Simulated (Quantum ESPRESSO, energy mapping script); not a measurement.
# CrI2 monolayer: energy mapping under PBE+U (4.38 eV), QE, GBRV

How strongly do the moments of CrI2 monolayer couple under PBE+U (4.38 eV), QE, GBRV? The plan is to run several orders and fit a Heisenberg model.

Main program and level: Quantum ESPRESSO 7.5; PBE with U = 4.38 eV on Cr d, ortho-atomic projectors; plane waves, U on orthogonalised atomic orbitals unless named otherwise, collinear spin, no spin–orbit coupling.

## Step 1: The starting structure

The cell holds 3 atoms: 1 Cr and 2 I. Cell: a = 4.403 Å, b = 3.947 Å, c = 18.266 Å, α = 90.0°, β = 90.0°, γ = 116.6°. It derives from CrI2. one layer cut from the bulk crystal, unrelaxed, 15 A of vacuum. Vacuum lies along c.

The cell comes from a database of computed structures, and need not be the one that the compound takes in experiment.

The U corrects the self-interaction that lets semilocal functionals spread d and f electrons too far. Its value here is typed, not computed. These runs use Quantum ESPRESSO.

## Step 2: Order 1: parallel, cell A of 6 atoms

Each cell gets its own parallel run on the same mesh, so that most of the mesh error cancels in the differences.

The potential files are GBRV's for PBE; pw.x takes the functional from them.

Contents of pw.in:

```
&control
  calculation = 'scf'
  prefix = 'pw'
  outdir = './tmp/'
  pseudo_dir = './pseudo/'
  verbosity = 'low'
/
&system
  ibrav = 0
  nat = 6
  ntyp = 2
  ecutwfc = 45
  ecutrho = 360
  nbnd = 44
  occupations = 'smearing'
  smearing = 'fd'
  degauss = 0.00367493
  nspin = 2
  starting_magnetization(1) = 0.2143
/
&electrons
  conv_thr = 1.5e-08
  electron_maxstep = 120
  mixing_beta = 0.3
  mixing_mode = 'plain'
/
ATOMIC_SPECIES
  Cr 51.9961 Cr.upf
  I 126.9045 I.upf
CELL_PARAMETERS angstrom
  4.40254692 0.00000006 0.00000000
  -3.53852985 7.05641408 0.00000000
  0.00000000 0.00000000 18.26583000
ATOMIC_POSITIONS crystal
  Cr 0.00000000 0.00000000 0.50000000
  Cr 0.00000000 0.50000000 0.50000000
  I 0.25027600 0.31256900 0.41060300
  I 0.25027600 0.81256900 0.41060300
  I 0.74972400 0.18743100 0.58939700
  I 0.74972400 0.68743100 0.58939700
K_POINTS automatic
  6 4 1 0 0 0
HUBBARD {ortho-atomic}
U Cr-3d 4.38
```

Run with:

```
> OMP_NUM_THREADS=1 mpirun -n 4 pw.x -nk 4 -in pw.in > pw.out
```

What it wrote:

```text
Program PWSCF v.7.5 starts
[...]
unit-cell volume          =    3829.3412 (a.u.)^3
     number of atoms/cell      =            6
[...]
number of electrons       =        56.00
     number of Kohn-Sham states=           44
     kinetic-energy cutoff     =      45.0000  Ry
     charge density cutoff     =     360.0000  Ry
     scf convergence threshold =      1.5E-08
[...]
Exchange-correlation= SLA  PW   PBE  PBE
[...]
Hubbard projectors: ortho-atomic
     Hubbard parameters of DFT+U (Dudarev formulation) in eV:
[...]
atomic species   magnetization
[...]
2 Sym. Ops., with inversion, found
[...]
number of k points=    14  Fermi-Dirac smearing, width (Ry)=  0.0037
[...]
Number of occupied Hubbard levels =    6.8000
     Atomic wfc used for Hubbard projectors are orthogonalized
[...]
iteration #  1     ecut=    45.00 Ry     beta= 0.30
[...]
Number of occupied Hubbard levels =    9.1252
[...]
total energy              =    -613.44637638 Ry
     estimated scf accuracy    <       0.40121396 Ry
     total magnetization       =     8.00 Bohr mag/cell
     absolute magnetization    =     8.93 Bohr mag/cell
     iteration #  2     ecut=    45.00 Ry     beta= 0.30
[...]
total energy              =    -613.51876089 Ry
     estimated scf accuracy    <       0.08571353 Ry
     total magnetization       =     8.00 Bohr mag/cell
     absolute magnetization    =     8.68 Bohr mag/cell
     iteration #  3     ecut=    45.00 Ry     beta= 0.30
[...]
total energy              =    -613.54105042 Ry
     estimated scf accuracy    <       0.02994517 Ry
     total magnetization       =     8.00 Bohr mag/cell
     absolute magnetization    =     8.86 Bohr mag/cell
     iteration #  4     ecut=    45.00 Ry     beta= 0.30
[...]
total energy              =    -613.55402568 Ry
     estimated scf accuracy    <       0.01159289 Ry
     total magnetization       =     8.00 Bohr mag/cell
     absolute magnetization    =     8.85 Bohr mag/cell
     iteration #  5     ecut=    45.00 Ry     beta= 0.30
[...]
total energy              =    -613.55529470 Ry
     estimated scf accuracy    <       0.00148205 Ry
     total magnetization       =     8.00 Bohr mag/cell
     absolute magnetization    =     8.88 Bohr mag/cell
     iteration #  6     ecut=    45.00 Ry     beta= 0.30
[...]
total energy              =    -613.55561188 Ry
     estimated scf accuracy    <       0.00030119 Ry
     total magnetization       =     8.00 Bohr mag/cell
     absolute magnetization    =     8.92 Bohr mag/cell
     iteration #  7     ecut=    45.00 Ry     beta= 0.30
[...]
total energy              =    -613.55573086 Ry
     estimated scf accuracy    <       0.00004623 Ry
     total magnetization       =     8.00 Bohr mag/cell
     absolute magnetization    =     8.90 Bohr mag/cell
     iteration #  8     ecut=    45.00 Ry     beta= 0.30
[...]
total energy              =    -613.55572529 Ry
     estimated scf accuracy    <       0.00011066 Ry
     total magnetization       =     8.00 Bohr mag/cell
     absolute magnetization    =     8.90 Bohr mag/cell
     iteration #  9     ecut=    45.00 Ry     beta= 0.30
[...]
total energy              =    -613.55573204 Ry
     estimated scf accuracy    <       0.00001517 Ry
     total magnetization       =     8.00 Bohr mag/cell
     absolute magnetization    =     8.90 Bohr mag/cell
     iteration # 10     ecut=    45.00 Ry     beta= 0.30
[...]
total energy              =    -613.55573460 Ry
     estimated scf accuracy    <       0.00000162 Ry
     total magnetization       =     8.00 Bohr mag/cell
     absolute magnetization    =     8.90 Bohr mag/cell
     iteration # 11     ecut=    45.00 Ry     beta= 0.30
[...]
total energy              =    -613.55573593 Ry
     estimated scf accuracy    <       0.00000052 Ry
     total magnetization       =     8.00 Bohr mag/cell
     absolute magnetization    =     8.89 Bohr mag/cell
     iteration # 12     ecut=    45.00 Ry     beta= 0.30
[...]
total energy              =    -613.55573619 Ry
     estimated scf accuracy    <       0.00000005 Ry
     total magnetization       =     8.00 Bohr mag/cell
     absolute magnetization    =     8.89 Bohr mag/cell
     iteration # 13     ecut=    45.00 Ry     beta= 0.30
[...]
Magnetic moment per site  (integrated on atomic sphere of radius R)
     atom   1 (R=0.257)  charge= 12.3820  magn=  3.7818
     atom   2 (R=0.257)  charge= 12.3820  magn=  3.7818
     atom   3 (R=0.257)  charge=  4.1893  magn= -0.0648
     atom   4 (R=0.257)  charge=  4.1893  magn= -0.0648
     atom   5 (R=0.257)  charge=  4.1893  magn= -0.0648
     atom   6 (R=0.257)  charge=  4.1893  magn= -0.0648
[...]
-0.306  0.610  0.435 -0.514  0.283
     occupation matrix ns (before diag.):
       0.985 -0.001 -0.000 -0.000 -0.000
      -0.001  0.888  0.189 -0.101  0.077
      -0.000  0.189  0.605  0.203 -0.151
      -0.000 -0.101  0.203  0.876  0.080
[...]
SPIN  2
     eigenvalues:
[...]
eigenvectors (columns):
[...]
occupation matrix ns (before diag.):
[...]
------------------------ ATOM    2 ------------------------
     Tr[ns(  2)] (up, down, total) =   4.27649  0.19558  4.47207
     Atomic magnetic moment for atom   2 =   4.08091
     SPIN  1
     eigenvalues:
[...]
eigenvectors (columns):
[...]
occupation matrix ns (before diag.):
[...]
SPIN  2
     eigenvalues:
[...]
eigenvectors (columns):
[...]
occupation matrix ns (before diag.):
       0.015  0.003  0.001  0.001  0.001
       0.003  0.038 -0.027  0.012 -0.019
       0.001 -0.027  0.078 -0.036  0.022
       0.001  0.012 -0.036  0.035 -0.009
       0.001 -0.019  0.022 -0.009  0.030
     Number of occupied Hubbard levels =    8.9441
 ------ SPIN UP ------------
          k = 0.0000 0.0000 0.0000 ( 19495 PWs)   bands (ev):
   -74.1180 -74.1178 -45.6130 -45.6085 -45.6053 -45.6045 -45.2643 -45.2642
   -14.5592 -13.9497 -13.8653 -13.6682  -6.6139  -6.3310  -5.4284  -5.4132
    -5.3554  -4.8409  -4.7507  -4.7082  -4.7051  -4.4607  -4.2197  -4.1123
    -4.0464  -3.8811  -3.4661  -3.2852  -2.7559  -2.7107  -2.2505  -2.1126
    -0.0111   0.1143   1.6710   1.8348   2.1798   2.4721   3.2529   3.3002
     4.1450   4.1963   4.4544   4.6182
          k =-0.0000 0.1560 0.0000 ( 19499 PWs)   bands (ev):
   -74.1180 -74.1178 -45.6123 -45.6091 -45.6052 -45.6046 -45.2643 -45.2642
   -14.4725 -13.9883 -13.9083 -13.7055  -6.3032  -6.2029  -5.4528  -5.3788
    -5.3526  -4.9812  -4.9588  -4.8193  -4.7830  -4.3226  -4.2769  -4.1951
    -4.0816  -3.7166  -3.2342  -3.1787  -3.1495  -2.6955  -2.2973  -2.2707
    -0.2282  -0.1638   1.9296   2.3533   2.5437   2.6948   3.4505   3.4802
     4.0974   4.3461   4.5367   4.8058
          k = 0.0000-0.3120 0.0000 ( 19480 PWs)   bands (ev):
[...]
3.8853   3.8853   4.5168   4.5168
          k = 0.1667 0.0836 0.0000 ( 19515 PWs)   bands (ev):
[...]
3.9433   4.4966   4.6193   4.6819
          k = 0.1667 0.2396 0.0000 ( 19518 PWs)   bands (ev):
[...]
4.0419   4.3244   4.5183   4.8305
          k = 0.1667-0.2284 0.0000 ( 19500 PWs)   bands (ev):
[...]
3.8784   4.2701   4.4830   5.0320
          k = 0.1667-0.0724 0.0000 ( 19487 PWs)   bands (ev):
[...]
4.3515   4.4108   4.6697   4.7734
          k = 0.3333 0.1672 0.0000 ( 19505 PWs)   bands (ev):
[...]
4.4966   4.6193   4.7041   4.9834
          k = 0.3333 0.3231 0.0000 ( 19547 PWs)   bands (ev):
[...]
4.4356   4.7557   4.8602   4.9166
          k = 0.3333-0.1448 0.0000 ( 19560 PWs)   bands (ev):
[...]
4.4705   4.8134   5.1001   5.2527
          k = 0.3333 0.0112 0.0000 ( 19544 PWs)   bands (ev):
[...]
k =-0.5000-0.2507 0.0000 ( 19522 PWs)   bands (ev):
[...]
k =-0.5000-0.0948 0.0000 ( 19530 PWs)   bands (ev):
[...]
k =-0.5000-0.5627 0.0000 ( 19576 PWs)   bands (ev):
[...]
------ SPIN DOWN ----------
          k = 0.0000 0.0000 0.0000 ( 19495 PWs)   bands (ev):
[...]
k =-0.0000 0.1560 0.0000 ( 19499 PWs)   bands (ev):
[...]
k = 0.0000-0.3120 0.0000 ( 19480 PWs)   bands (ev):
[...]
k = 0.1667 0.0836 0.0000 ( 19515 PWs)   bands (ev):
[...]
k = 0.1667 0.2396 0.0000 ( 19518 PWs)   bands (ev):
[...]
k = 0.1667-0.2284 0.0000 ( 19500 PWs)   bands (ev):
[...]
k = 0.1667-0.0724 0.0000 ( 19487 PWs)   bands (ev):
[...]
k = 0.3333 0.1672 0.0000 ( 19505 PWs)   bands (ev):
[...]
k = 0.3333 0.3231 0.0000 ( 19547 PWs)   bands (ev):
[...]
k = 0.3333-0.1448 0.0000 ( 19560 PWs)   bands (ev):
[...]
4.8408   5.0096   5.4005   5.8000
          k = 0.3333 0.0112 0.0000 ( 19544 PWs)   bands (ev):
[...]
5.0457   5.1106   5.2136   5.5891
          k =-0.5000-0.2507 0.0000 ( 19522 PWs)   bands (ev):
[...]
5.1742   5.4000   5.4497   5.4782
          k =-0.5000-0.0948 0.0000 ( 19530 PWs)   bands (ev):
[...]
5.1629   5.2601   5.4474   5.5262
          k =-0.5000-0.5627 0.0000 ( 19576 PWs)   bands (ev):
   -70.0938 -70.0938 -41.8849 -41.8848 -41.8733 -41.8733 -40.8037 -40.8037
   -14.0356 -14.0356 -13.8135 -13.8135  -5.2993  -5.2993  -4.9415  -4.9415
    -4.5268  -4.5268  -4.1916  -4.1916  -3.6763  -3.6763  -3.3231  -3.3231
     2.2890   2.2890   2.5647   2.5647   2.7744   2.7744   3.2286   3.2286
     3.5253   3.5253   4.0636   4.0636   4.1522   4.1522   4.6833   4.6833
     4.9957   4.9957   5.6914   5.6914
     the Fermi energy is    -1.3157 ev
!    total energy              =    -613.55573633 Ry
     estimated scf accuracy    <       0.00000001 Ry
     smearing contrib. (-TS)   =      -0.00000000 Ry
     internal energy E=F+TS    =    -613.55573633 Ry
     The total energy is F=E-TS. E is the sum of the following terms:
     one-electron contribution =   -1429.65049420 Ry
     hartree contribution      =     717.67894196 Ry
     xc contribution           =    -239.01283012 Ry
     ewald contribution        =     337.27797934 Ry
     Hubbard energy            =       0.15066670 Ry
     total magnetization       =     8.00 Bohr mag/cell
     absolute magnetization    =     8.89 Bohr mag/cell
     convergence has been achieved in  13 iterations
=------------------------------------------------------------------------------=
   JOB DONE.
=------------------------------------------------------------------------------=
```

Run time: 3 min. Hardware: 4 MPI ranks of Arm Neoverse V2, shared host; peak memory 3.1 GiB.

Spin moment in the sphere by atom:

| atom | spin moment in the sphere (μB) |
| --- | --- |
| Cr1 | 3.78 |
| Cr2 | 3.78 |
| I3 | -0.06 |
| I4 | -0.06 |
| I5 | -0.06 |
| I6 | -0.06 |

The run ends ferromagnetic.

## Step 3: Order 2: compensated +−, cell A of 6 atoms

This order reverses 2 of the 2 neighbours at 3.95 Å and 2 of the 4 neighbours at 4.40 Å, counted for an average magnetic atom.

pw.in: that of step 2 with these lines changed.

```diff
@@ -10,6 +10,6 @@
   nat = 6
-  ntyp = 2
+  ntyp = 3
   ecutwfc = 45
   ecutrho = 360
-  nbnd = 44
+  nbnd = 40
   occupations = 'smearing'
@@ -19,2 +19,3 @@
   starting_magnetization(1) = 0.2143
+  starting_magnetization(2) = -0.2143
 /
@@ -27,3 +28,4 @@
 ATOMIC_SPECIES
-  Cr 51.9961 Cr.upf
+  Cr1 51.9961 Cr.upf
+  Cr2 51.9961 Cr.upf
   I 126.9045 I.upf
@@ -34,4 +36,4 @@
 ATOMIC_POSITIONS crystal
-  Cr 0.00000000 0.00000000 0.50000000
-  Cr 0.00000000 0.50000000 0.50000000
+  Cr1 0.00000000 0.00000000 0.50000000
+  Cr2 0.00000000 0.50000000 0.50000000
   I 0.25027600 0.31256900 0.41060300
@@ -43,2 +45,3 @@
 HUBBARD {ortho-atomic}
-U Cr-3d 4.38
+U Cr1-3d 4.38
+U Cr2-3d 4.38
```

What it wrote:

```text
[banner, memory and clock lines left out]
Program PWSCF v.7.5 starts
[...]
unit-cell volume          =    3829.3412 (a.u.)^3
     number of atoms/cell      =            6
[...]
number of electrons       =        56.00
     number of Kohn-Sham states=           40
     kinetic-energy cutoff     =      45.0000  Ry
     charge density cutoff     =     360.0000  Ry
     scf convergence threshold =      1.5E-08
[...]
Exchange-correlation= SLA  PW   PBE  PBE
[...]
Hubbard projectors: ortho-atomic
     Hubbard parameters of DFT+U (Dudarev formulation) in eV:
[...]
atomic species   magnetization
[...]
2 Sym. Ops., with inversion, found
[...]
number of k points=    14  Fermi-Dirac smearing, width (Ry)=  0.0037
[...]
Number of occupied Hubbard levels =    6.8000
     Atomic wfc used for Hubbard projectors are orthogonalized
[...]
iteration #  1     ecut=    45.00 Ry     beta= 0.30
[...]
Number of occupied Hubbard levels =    9.1431
[...]
total energy              =    -613.44756316 Ry
     estimated scf accuracy    <       0.39773341 Ry
     total magnetization       =    -0.00 Bohr mag/cell
     absolute magnetization    =     8.78 Bohr mag/cell
     iteration #  2     ecut=    45.00 Ry     beta= 0.30
[...]
total energy              =    -613.51762862 Ry
     estimated scf accuracy    <       0.08727488 Ry
     total magnetization       =     0.00 Bohr mag/cell
     absolute magnetization    =     8.58 Bohr mag/cell
     iteration #  3     ecut=    45.00 Ry     beta= 0.30
[...]
total energy              =    -613.54027113 Ry
     estimated scf accuracy    <       0.02928298 Ry
     total magnetization       =    -0.00 Bohr mag/cell
     absolute magnetization    =     8.74 Bohr mag/cell
[...]
total energy              =    -613.55479494 Ry
[...]
iteration # 14     ecut=    45.00 Ry     beta= 0.30
[...]
total energy              =    -613.55479497 Ry
     estimated scf accuracy    <       0.00000003 Ry
     total magnetization       =    -0.00 Bohr mag/cell
     absolute magnetization    =     8.77 Bohr mag/cell
     iteration # 15     ecut=    45.00 Ry     beta= 0.30
[...]
Magnetic moment per site  (integrated on atomic sphere of radius R)
     atom   1 (R=0.257)  charge= 12.3809  magn=  3.7645
[...]
SPIN  1
     eigenvalues:
[...]
eigenvectors (columns):
[...]
occupation matrix ns (before diag.):
[...]
SPIN  2
     eigenvalues:
[...]
eigenvectors (columns):
[...]
occupation matrix ns (before diag.):
[...]
-0.000 -0.100  0.206  0.874  0.080
      -0.000  0.076 -0.151  0.080  0.923
     Number of occupied Hubbard levels =    8.9470
 ------ SPIN UP ------------
          k = 0.0000 0.0000 0.0000 ( 19495 PWs)   bands (ev):
   -74.1262 -70.1109 -45.6201 -45.6119 -45.2718 -41.9050 -41.8891 -40.8188
   -14.5563 -13.9811 -13.8948 -13.6873  -6.3476  -5.9912  -5.3271  -5.2684
    -4.9944  -4.5028  -4.4387  -4.3080  -3.9771  -3.4459  -3.4157  -3.3079
[...]
k =-0.0000 0.1560 0.0000 ( 19499 PWs)   bands (ev):
[...]
k = 0.0000-0.3120 0.0000 ( 19480 PWs)   bands (ev):
[...]
k = 0.1667 0.0836 0.0000 ( 19515 PWs)   bands (ev):
[...]
k = 0.1667 0.2396 0.0000 ( 19518 PWs)   bands (ev):
[...]
k = 0.1667-0.2284 0.0000 ( 19500 PWs)   bands (ev):
[...]
k = 0.1667-0.0724 0.0000 ( 19487 PWs)   bands (ev):
[...]
k =-0.5000-0.2507 0.0000 ( 19522 PWs)   bands (ev):
[...]
k =-0.5000-0.0948 0.0000 ( 19530 PWs)   bands (ev):
[...]
k =-0.5000-0.5627 0.0000 ( 19576 PWs)   bands (ev):
[...]
------ SPIN DOWN ----------
[...]
k =-0.0000 0.1560 0.0000 ( 19499 PWs)   bands (ev):
[...]
k = 0.1667-0.0724 0.0000 ( 19487 PWs)   bands (ev):
[...]
k = 0.3333 0.3231 0.0000 ( 19547 PWs)   bands (ev):
[...]
k = 0.3333-0.1448 0.0000 ( 19560 PWs)   bands (ev):
[...]
k = 0.3333 0.0112 0.0000 ( 19544 PWs)   bands (ev):
[...]
k =-0.5000-0.2507 0.0000 ( 19522 PWs)   bands (ev):
[...]
k =-0.5000-0.0948 0.0000 ( 19530 PWs)   bands (ev):
[...]
k =-0.5000-0.5627 0.0000 ( 19576 PWs)   bands (ev):
[...]
-3.6835  -3.5673  -3.3176  -2.5601  -0.4146   2.2636   2.5600   2.7541
     2.9147   3.2041   3.4835   3.6268   3.9028   4.0505   4.5038   4.5525
     the Fermi energy is    -1.4194 ev
!    total energy              =    -613.55479504 Ry
     estimated scf accuracy    <          4.7E-09 Ry
     smearing contrib. (-TS)   =      -0.00000000 Ry
     internal energy E=F+TS    =    -613.55479504 Ry
     The total energy is F=E-TS. E is the sum of the following terms:
     one-electron contribution =   -1429.62513167 Ry
     hartree contribution      =     717.64922032 Ry
     xc contribution           =    -239.00850082 Ry
     ewald contribution        =     337.27797934 Ry
     Hubbard energy            =       0.15163778 Ry
     total magnetization       =    -0.00 Bohr mag/cell
     absolute magnetization    =     8.77 Bohr mag/cell
     convergence has been achieved in  15 iterations
```

Run time: 3.3 min. Hardware: 4 MPI ranks; peak memory 3.1 GiB.

Spin moment in the sphere by atom:

| atom | spin moment in the sphere (μB) |
| --- | --- |
| Cr1 | 3.76 |
| Cr2 | -3.76 |
| I3 | -0.01 |
| I4 | 0.01 |
| I5 | 0.01 |
| I6 | -0.01 |

The run ends antiferromagnetic, 6.40 meV a magnetic atom above the parallel order of its cell, a difference that unlike orbital or electronic states can set, not exchange alone.

## Step 4: Run 3 (parallel; cell B, 6 atoms)

A new cell needs its own zero of energy.

This run holds the same structure in another cell (a 4.403 → 8.805 Å, b 7.894 → 3.947 Å).

Contents of pw.in:

```
&control
  calculation = 'scf'
  prefix = 'pw'
  outdir = './tmp/'
  pseudo_dir = './pseudo/'
  verbosity = 'low'
/
&system
  ibrav = 0
  nat = 6
  ntyp = 2
  ecutwfc = 45
  ecutrho = 360
  nbnd = 44
  occupations = 'smearing'
  smearing = 'fd'
  degauss = 0.00367493
  nspin = 2
  starting_magnetization(1) = 0.2143
/
&electrons
  conv_thr = 1.5e-08
  electron_maxstep = 120
  mixing_beta = 0.3
  mixing_mode = 'plain'
/
ATOMIC_SPECIES
  Cr 51.9961 Cr.upf
  I 126.9045 I.upf
CELL_PARAMETERS angstrom
  8.80509385 0.00000012 0.00000000
  -1.76926492 3.52820704 0.00000000
  0.00000000 0.00000000 18.26583000
ATOMIC_POSITIONS crystal
  Cr 0.00000000 0.00000000 0.50000000
  Cr 0.50000000 0.00000000 0.50000000
  I 0.12513800 0.62513800 0.41060300
  I 0.62513800 0.62513800 0.41060300
  I 0.37486200 0.37486200 0.58939700
  I 0.87486200 0.37486200 0.58939700
K_POINTS automatic
  4 8 1 0 0 0
HUBBARD {ortho-atomic}
U Cr-3d 4.38
```

What it wrote:

```text
[banner, memory and clock lines left out]
Program PWSCF v.7.5 starts
[...]
unit-cell volume          =    3829.3412 (a.u.)^3
     number of atoms/cell      =            6
[...]
number of electrons       =        56.00
     number of Kohn-Sham states=           44
     kinetic-energy cutoff     =      45.0000  Ry
     charge density cutoff     =     360.0000  Ry
[...]
The total energy is F=E-TS. E is the sum of the following terms:
     one-electron contribution =   -1429.64769297 Ry
     hartree contribution      =     717.67585962 Ry
     xc contribution           =    -239.01254604 Ry
     ewald contribution        =     337.27797880 Ry
     Hubbard energy            =       0.15066034 Ry
     total magnetization       =     8.00 Bohr mag/cell
     absolute magnetization    =     8.89 Bohr mag/cell
     convergence has been achieved in  13 iterations
[key lines of the parts left out:]
!    total energy              =    -613.55574025 Ry
the Fermi energy is    -1.3202 ev
```

Run time: 3.7 min. Hardware: 4 MPI ranks; peak memory 3.2 GiB; 15 min of CPU time.

The run ends ferromagnetic. For each magnetic atom its energy differs from the parallel run of the first cell by -0.03 meV, an error that one common reference would have brought in.

(Part 1 of 2 ends here.)

[Logs and program files are shortened in this print: banners, set-up blocks, solver, clock and traceback lines can be left out without a mark of their own.]

[Logs are printed without paths, hosts, clocks, repeated set-up lines and the standing remarks that a program may print on its own settings, such as how far it seeks lower states.]

[Hosts, paths, dates, database ids (printed as entryN), source tags and the programs' standing remarks are cut or masked in the printed files.]

[Where a cell is said to come from a database of computed structures, the database is the Materials Project.]
